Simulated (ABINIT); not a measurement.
## GaN (P6_3mc): G0W0 in ABINIT against the bands in the screening

How does the gap of GaN (P6_3mc) converge in the bands in the screening?

Calculated with ABINIT 10.8.3; PBE and many-body steps on it, plane waves.

The database entry behind the starting cell differs from later determinations by our own check (about 0.3 % short, ideal inner coordinate), so it need not match the best structure at ambient conditions.

**1. The structure**

It takes space group P6_3mc (No. 186, hexagonal). The conventional cell has a = 3.180 Å, b = 3.180 Å, c = 5.166 Å, α = 90.00°, β = 90.00°, γ = 120.00°. Nearest to Ga lie 4 N at 1.94 to 1.95 Å. Nearest to N lie 4 Ga at 1.94 to 1.95 Å. Farther neighbours and most contacts between anions are not listed.

Structure file:

```cif
data_structure
_symmetry_space_group_name_H-M 'P 1'
_symmetry_Int_Tables_number 1
_cell_length_a 3.1800
_cell_length_b 3.1800
_cell_length_c 5.1660
_cell_angle_alpha 90.000
_cell_angle_beta 90.000
_cell_angle_gamma 120.000
_cell_volume 45.24
loop_
_atom_site_label
_atom_site_type_symbol
_atom_site_fract_x
_atom_site_fract_y
_atom_site_fract_z
_atom_site_occupancy
Ga1 Ga 0.33333 0.66667 0.00000 1
Ga2 Ga 0.66667 0.33333 0.50000 1
N3 N 0.33333 0.66667 0.37500 1
N4 N 0.66667 0.33333 0.87500 1
```

The cell and positions come from the Crystallography Open Database and are kept as given unless a step says otherwise.

**2. Screening, 3×3×2 mesh, 26 bands, screening to 130.6 eV**

This step: ABINIT 10.8.3; RPA screening on PBE, plane waves, norm-conserving pseudopotentials.

The RPA dielectric matrix is built and inverted for each q.

run.abi

```
acell 3*1.0 Angstrom
rprim 
  3.179999999980 0.000000000005 0.000000000000
  -1.589999999994 2.753960784015 0.000000000000
  0.000000000000 0.000000000000 5.166000000000
ntypat 2
znucl 31 7
natom 4
typat 1 1 2 2
xred 
  0.333333333333 0.666666666667 0.000000000000
  0.666666666667 0.333333333333 0.500000000000
  0.333333333333 0.666666666667 0.375000000000
  0.666666666667 0.333333333333 0.875000000000
pp_dirpath "pseudos"
pseudos "Ga.upf, N.upf"
ecut 36
ngkpt 3 3 2
nshiftk 1
shiftk 0 0 0
kptopt 1
chksymbreak 0
istwfk *1
occopt 1
irdwfk 1
optdriver 3
nband 26
ecuteps 4.8
inclvkb 2
awtr 1
symchi 1
indata_prefix "in"
outdata_prefix "out"
tmpdata_prefix "tmp"
```

The run is started by

```bash
> OMP_NUM_THREADS=1 mpirun -n 8 abinit run.abi > log
```

The program printed:

```text
.Version 10.8.3 of ABINIT. v10.8.2 released Aug 2026.

 Symmetries : space group P6_3 m c (#186); Bravais hP (primitive hexag.)
[... echo of the input left out ...]
== DATASET  1 ==================================================================
-   mpi_nproc: 8, omp_nthreads: 1 (-1 if OMP is not activated)

--- !DatasetInfo
iteration_state: {dtset: 1, }
dimensions: {natom: 4, nkpt: 6, mband: 26, nsppol: 1, nspinor: 1, nspden: 1, mpw: 3162, }
cutoff_energies: {ecut:  36.0, pawecutdg:  -1.0, }
electrons: {nelect:   3.60000000E+01, charge:   0.00000000E+00, occopt:   1.00000000E+00, tsmear:   1.00000000E-02, }

 SCREENING: Calculation of the susceptibility and dielectric matrices

 Based on a program developped by R.W. Godby, V. Olevano, G. Onida, and L. Reining.
 Incorporated in ABINIT by V. Olevano, G.-M. Rignanese, and M. Torrent.
.Using double precision arithmetic ; gwpc =  8

[... cell and pseudopotentials left out ...]
--------------------------------------------------------------------------------

 ==== K-mesh for the wavefunctions ====
 Number of points in the irreducible wedge :     6
[... list of points left out ...]
 Together with 12 symmetry operations and time-reversal symmetry
 yields    18 points in the full Brillouin Zone.

 ==== Q-mesh for the screening function ====
 Number of points in the irreducible wedge :     6
[... list of points left out ...]
 Together with 12 symmetry operations and time-reversal symmetry
 yields    18 points in the full Brillouin Zone.

 setmesh: FFT mesh size selected  =    20x   20x   36
          total number of points  =        14400

 vcoul_init : cutoff-mode = AUXILIARY_FUNCTION
 q-points for optical limit:   1
     1)      0.000010    0.000020    0.000030

- screening: taking advantage of time-reversal symmetry
- Maximum band index for partially occupied states nbvw = 18
- Remaining bands to be divided among processors   nbcw = 8
- Number of bands treated by each node ~1

 Number of electrons calculated from density =   36.0000; Expected =   36.0000
 average of density, n =  0.117914
 r_s =    1.2651
 omega_plasma =   33.1237 [eV]

 calculating chi0 at frequencies [eV] :
  1    0.000000E+00    0.000000E+00
  2    0.000000E+00    3.312371E+01

--------------------------------------------------------------------------------
  q-point number  1        q = ( 0.000000, 0.000000, 0.000000) [r.l.u.]
--------------------------------------------------------------------------------
[... chi0 elements left out ...]
 For q-point:  0.000010 0.000020 0.000030
  dielectric constant =   9.0518
  dielectric constant without local fields =   9.6809

  Average fulfillment of the sum rule on Im[epsilon] for q-point    1 :     11.82  [%]
[... wings left out ...]
  q-point number  2        q = ( 0.333333, 0.000000, 0.000000) [r.l.u.]
--------------------------------------------------------------------------------
[... chi0 elements left out ...]
  Average fulfillment of the sum rule on Im[epsilon] for q-point    2 :     17.18  [%]

 [... 4 further q-points ...]
```

Wall time 4.2 s (8 MPI ranks of Intel Xeon Platinum 8488C (Sapphire Rapids), shared host); peak memory 0.71 GiB; 29 s of CPU time.

Numbers from this step:

```
ε∞ with local fields, on this mesh, along the program's q direction : 9.052
the same without local fields                                       : 9.681
plasma frequency                                                    : 33.12 eV
plane waves in the screening matrix                                 : 147
```

Local fields lower ε∞ by 6 %. On a Γ-centred mesh this coarse the value itself is usually too large, while a short band sum pulls it down.

**3. 26 bands**

The self-energy is evaluated for the states that the input lists, and the levels follow from it, in one-shot runs by the linearised quasiparticle equation.

This step: G0W0 on PBE, plane waves, norm-conserving pseudopotentials.

Edit run.abi of step 2 so:

```diff
@@ -25,8 +25,15 @@
 irdwfk 1
-optdriver 3
-nband 26
+optdriver 4
+nband 52
+gwcalctyp 0
+ecutsigx 36
+symsigma 1
+nkptgw 1
+kptgw 
+  0.0000000000 0.0000000000 0.0000000000
+bdgw 
+  17 20
 ecuteps 4.8
-inclvkb 2
-awtr 1
-symchi 1
+irdscr 1
+ppmodel 1
 indata_prefix "in"
```

The program printed:

```text
.Version 10.8.3 of ABINIT. v10.8.2 released Aug 2026.

 Symmetries : space group P6_3 m c (#186); Bravais hP (primitive hexag.)
[... echo of the input left out ...]
== DATASET  1 ==================================================================
-   mpi_nproc: 8, omp_nthreads: 1 (-1 if OMP is not activated)

--- !DatasetInfo
iteration_state: {dtset: 1, }
dimensions: {natom: 4, nkpt: 6, mband: 52, nsppol: 1, nspinor: 1, nspden: 1, mpw: 3162, }
cutoff_energies: {ecut:  36.0, pawecutdg:  -1.0, }
electrons: {nelect:   3.60000000E+01, charge:   0.00000000E+00, occopt:   1.00000000E+00, tsmear:   1.00000000E-02, }

 SIGMA: Calculation of the GW corrections

 Based on a program developped by R.W. Godby, V. Olevano, G. Onida, and L. Reining.
 Incorporated in ABINIT by V. Olevano, G.-M. Rignanese, and M. Torrent.
.Using double precision arithmetic ; gwpc =  8

[... cell and pseudopotentials left out ...]
--------------------------------------------------------------------------------

 ==== K-mesh for the wavefunctions ====
 Number of points in the irreducible wedge :     6
[... list of points left out ...]
 Together with 12 symmetry operations and time-reversal symmetry
 yields    18 points in the full Brillouin Zone.

 ==== Q-mesh for screening function ====
 Number of points in the irreducible wedge :     6
[... list of points left out ...]
 Together with 12 symmetry operations and time-reversal symmetry
 yields    18 points in the full Brillouin Zone.

 vcoul_init : cutoff-mode = AUXILIARY_FUNCTION
 q-points for optical limit:   1
     1)      0.000010    0.000020    0.000030
 setmesh: FFT mesh size selected  =    30x   30x   54
          total number of points  =        48600

 Number of electrons calculated from density =   36.0000; Expected =   36.0000
 average of density, n =  0.117914
 r_s =    1.2651
 omega_plasma =   33.1237 [eV]

 === KS Band Gaps ===
  >>>> For spin  1
   Minimum direct gap =   2.0056 [eV], located at k-point      :   0.0000  0.0000  0.0000
   Fundamental gap    =   2.0056 [eV], Top of valence bands at :   0.0000  0.0000  0.0000
                                       Bottom of conduction at :   0.0000  0.0000  0.0000
 SIGMA fundamental parameters:
 PLASMON POLE MODEL  1
 number of plane-waves for SigmaX                 3153
 number of plane-waves for SigmaC and W            147
 number of plane-waves for wavefunctions          3153
 number of bands                                    52
 number of independent spin polarizations            1
 number of spinorial components                      1
 number of k-points in IBZ                           6
 number of q-points in IBZ                           6
 number of symmetry operations                      12
 number of k-points in BZ                           18
 number of q-points in BZ                           18
 number of frequencies for dSigma/dE                 9
 frequency step for dSigma/dE [eV]                0.25
 number of omega for Sigma on real axis              0
 max omega for Sigma on real axis  [eV]           0.00
 zcut for avoiding poles [eV]                     0.10

 EPSILON^-1 parameters (SCR file):
 dimension of the eps^-1 matrix on file            147
 dimension of the eps^-1 matrix used               147
 number of plane-waves for wavefunctions          3153
 number of bands                                    26
 number of q-points in IBZ                           6
 number of frequencies                               2
 number of real frequencies                          1
 number of imag frequencies                          1

 matrix elements of self-energy operator (all in [eV])

 Perturbative Calculation

--- !SelfEnergy_ee
iteration_state: {dtset: 1, }
kpoint     : [   0.000,    0.000,    0.000, ]
spin       : 1
KS_gap     :    2.006
QP_gap     :    2.590
Delta_QP_KS:    0.584
data: !SigmaeeData |
     Band     E0 <VxcDFT>   SigX SigC(E0)      Z dSigC/dE  Sig(E)    E-E0       E
       17   5.475 -18.443 -21.421   3.767   0.783  -0.277 -17.826   0.617   6.093
       18   5.475 -18.443 -21.421   3.767   0.783  -0.277 -17.826   0.617   6.093
       19   7.481 -13.937  -9.460  -2.994   0.810  -0.234 -12.736   1.201   8.682
       20   9.813 -13.383  -8.295  -3.438   0.821  -0.219 -12.029   1.354  11.166

== END DATASET(S) ==============================================================
================================================================================

 -outvars: echo values of variables after computation  --------
           etotal      0.0000000000E+00
            nband          52
             nkpt           6
          spgroup         186
 [... the other variables as echoed above ...]

 Calculation completed.
```

It took 3.7 s on 8 MPI ranks; peak memory 0.75 GiB; 25 s of CPU time.

This step gave:

| Quantity | Value |
| --- | --- |
| G0W0 gap on the points computed | 2.589 eV |
| starting gap on the mesh | 2.006 eV |
| k of the valence top | 0, 0, 0 |
| k of the conduction bottom | 0, 0, 0 |
| Z at the valence top | 0.783 |
| Z at the conduction bottom | 0.81 |
| least direct G0W0 gap on the computed points | 2.589 eV |

The gap on the mesh goes from 2.01 eV to 2.59 eV, a correction of +0.58 eV.

**4. Screening, 3×3×2 mesh, 52 bands, screening to 130.6 eV**

This step: RPA screening on PBE, plane waves, norm-conserving pseudopotentials.

Edit run.abi of step 3 so:

```diff
@@ -25,15 +25,8 @@
 irdwfk 1
-optdriver 4
+optdriver 3
 nband 52
-gwcalctyp 0
-ecutsigx 36
-symsigma 1
-nkptgw 1
-kptgw 
-  0.0000000000 0.0000000000 0.0000000000
-bdgw 
-  17 20
 ecuteps 4.8
-irdscr 1
-ppmodel 1
+inclvkb 2
+awtr 1
+symchi 1
 indata_prefix "in"
```

The program printed:

```text
.Version 10.8.3 of ABINIT. v10.8.2 released Aug 2026.

 Symmetries : space group P6_3 m c (#186); Bravais hP (primitive hexag.)
[... echo of the input left out ...]
== DATASET  1 ==================================================================
-   mpi_nproc: 8, omp_nthreads: 1 (-1 if OMP is not activated)

--- !DatasetInfo
iteration_state: {dtset: 1, }
dimensions: {natom: 4, nkpt: 6, mband: 52, nsppol: 1, nspinor: 1, nspden: 1, mpw: 3162, }
cutoff_energies: {ecut:  36.0, pawecutdg:  -1.0, }
electrons: {nelect:   3.60000000E+01, charge:   0.00000000E+00, occopt:   1.00000000E+00, tsmear:   1.00000000E-02, }

 SCREENING: Calculation of the susceptibility and dielectric matrices

 Based on a program developped by R.W. Godby, V. Olevano, G. Onida, and L. Reining.
 Incorporated in ABINIT by V. Olevano, G.-M. Rignanese, and M. Torrent.
.Using double precision arithmetic ; gwpc =  8

[... cell and pseudopotentials left out ...]
--------------------------------------------------------------------------------

 ==== K-mesh for the wavefunctions ====
 Number of points in the irreducible wedge :     6
[... list of points left out ...]
 Together with 12 symmetry operations and time-reversal symmetry
 yields    18 points in the full Brillouin Zone.

 ==== Q-mesh for the screening function ====
 Number of points in the irreducible wedge :     6
[... list of points left out ...]
 Together with 12 symmetry operations and time-reversal symmetry
 yields    18 points in the full Brillouin Zone.

 setmesh: FFT mesh size selected  =    20x   20x   36
          total number of points  =        14400

 vcoul_init : cutoff-mode = AUXILIARY_FUNCTION
 q-points for optical limit:   1
     1)      0.000010    0.000020    0.000030

- screening: taking advantage of time-reversal symmetry
- Maximum band index for partially occupied states nbvw = 18
- Remaining bands to be divided among processors   nbcw = 34
- Number of bands treated by each node ~4

 Number of electrons calculated from density =   36.0000; Expected =   36.0000
 average of density, n =  0.117914
 r_s =    1.2651
 omega_plasma =   33.1237 [eV]

 calculating chi0 at frequencies [eV] :
  1    0.000000E+00    0.000000E+00
  2    0.000000E+00    3.312371E+01

--------------------------------------------------------------------------------
  q-point number  1        q = ( 0.000000, 0.000000, 0.000000) [r.l.u.]
--------------------------------------------------------------------------------
[... chi0 elements left out ...]
 For q-point:  0.000010 0.000020 0.000030
  dielectric constant =   9.2835
  dielectric constant without local fields =   9.9310

  Average fulfillment of the sum rule on Im[epsilon] for q-point    1 :     33.22  [%]
[... wings left out ...]
  q-point number  2        q = ( 0.333333, 0.000000, 0.000000) [r.l.u.]
--------------------------------------------------------------------------------
[... chi0 elements left out ...]
  Average fulfillment of the sum rule on Im[epsilon] for q-point    2 :     39.66  [%]

 [... 4 further q-points ...]
```

Run time: 5.1 s. Hardware: 8 MPI ranks; peak memory 0.86 GiB.

This step gave:

| Item | Value |
| --- | --- |
| ε∞ with local fields, on this mesh, along the program's q direction | 9.284 |
| the same without local fields | 9.931 |
| plasma frequency | 33.12 eV |
| plane waves in the screening matrix | 147 |

(Continued in part 2 of 2.)

[Paths, hosts, dates, memory and timing lines, banners, echoed tables and standing remarks are left out of the program output.]

[Logs are printed without paths, hosts, clocks, repeated set-up lines and the standing remarks that a program may print on its own settings, such as how far it seeks lower states.]

[Runs of the session that timed out or met a known fault of the program may be left out.]

[Hosts, paths, dates, database ids (printed as entryN), source tags and the programs' standing remarks are cut or masked in the printed files.]

[G0W0 gaps are taken among the corrected bands and points alone; a level outside them can change the order at an edge.]

[Where the unnamed code stands beside ABINIT at settings called matched, ABINIT's density can come from a denser mesh and the files from another edition; pairs whose starting gaps differed by over 0.03 eV were left out, so agreement reads better than it is.]
